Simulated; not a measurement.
In doubt: one-shot GW on d or f shells is unsure (in some of the runs), so the values of those runs are not to be relied on.

The crystal is Lu2CCl2 (layers cut from the bulk crystal).

The cell holds 5 atoms: 2 Cl, 2 Lu and 1 C. Cell: a = 3.531 Å, b = 3.531 Å, c = 35.200 Å, α = 90.0°, β = 90.0°, γ = 120.0°. It derives from Lu2CCl2. Vacuum lies along c.

```xyz
5
Lattice="3.5308 0.0000 0.0000 -1.7654 3.0578 0.0000 0.0000 0.0000 35.2000" Properties=species:S:1:pos:R:3
Cl   -0.3026    2.2132   14.6006
Lu    3.2283    0.1747   16.3172
C     1.4629    1.1939   17.6000
Lu   -0.3026    2.2132   18.8828
Cl    3.2283    0.1747   20.5994
```

The structure was relaxed with PBEsol-D3(BJ). At the settings of the band run the largest force is still 0.06 eV/Å. The runs that relaxed it are not among those shown. Spin-orbit coupling is left out unless a run names it. PAW set soft_2, made with PBE.

Gaps computed with an electronic-structure code without a self-energy: PBEsol 0.75 eV, PBEsol+SOC 0.74 eV and HSE06 1.65 eV.

Q: What gap should G0W0 on PBEsol give (6×6×1 mesh, 452 empty bands, screening to 65 eV, default PAW files)?

About 1.54 eV: on its mesh the run moves the gap from 0.75 eV by +0.79 eV. Among the scalar-relativistic levels given, HSE06 is nearest (+0.11 eV). Bands and cutoff are finite, so the gap is not at the basis limit. The miss can reach some tenths of an eV and take either sign; the mesh is an error of its own. The mesh in the plane is coarse for a sheet; gap and any exciton binding can still move on denser ones. The many-body steps are scalar-relativistic: spin-orbit coupling is not in them.

Wall times in the study that this comes from, which may hold more runs than are used here (Lu2CCl2, 5 atoms, cutoff 420 eV), all on 4 threads of Arm Neoverse V2, shared host:

| run | level | k-mesh | empty bands | screening cutoff | frequencies | wall time |
| --- | --- | --- | --- | --- | --- | --- |
| SCF and bands | PBEsol | 6×6×1 | – | – | – | 5.6 s |
| G0W0 | PBEsol | 6×6×1 | 452 | 65 eV | contour deformation | 4 min |
| SCF and bands | HSE06 | 6×6×1 | – | – | – | 1.8 min |
| SCF and bands | PBEsol, spin-orbit | 9×9×1 | – | – | – | 93 s |

[Paths, hosts, dates, memory and timing lines, banners, echoed tables and standing remarks are left out of the program output.]

[Logs are printed without paths, hosts, clocks, repeated set-up lines and the standing remarks that a program may print on its own settings, such as how far it seeks lower states.]

[Runs of the session that timed out or met a known fault of the program may be left out.]

[Cells called generated may have been cut or substituted from an entry of the Crystallography Open Database or the Materials Project.]

[Hosts, paths, dates, database ids (printed as entryN), source tags and the programs' standing remarks are cut or masked in the printed files.]
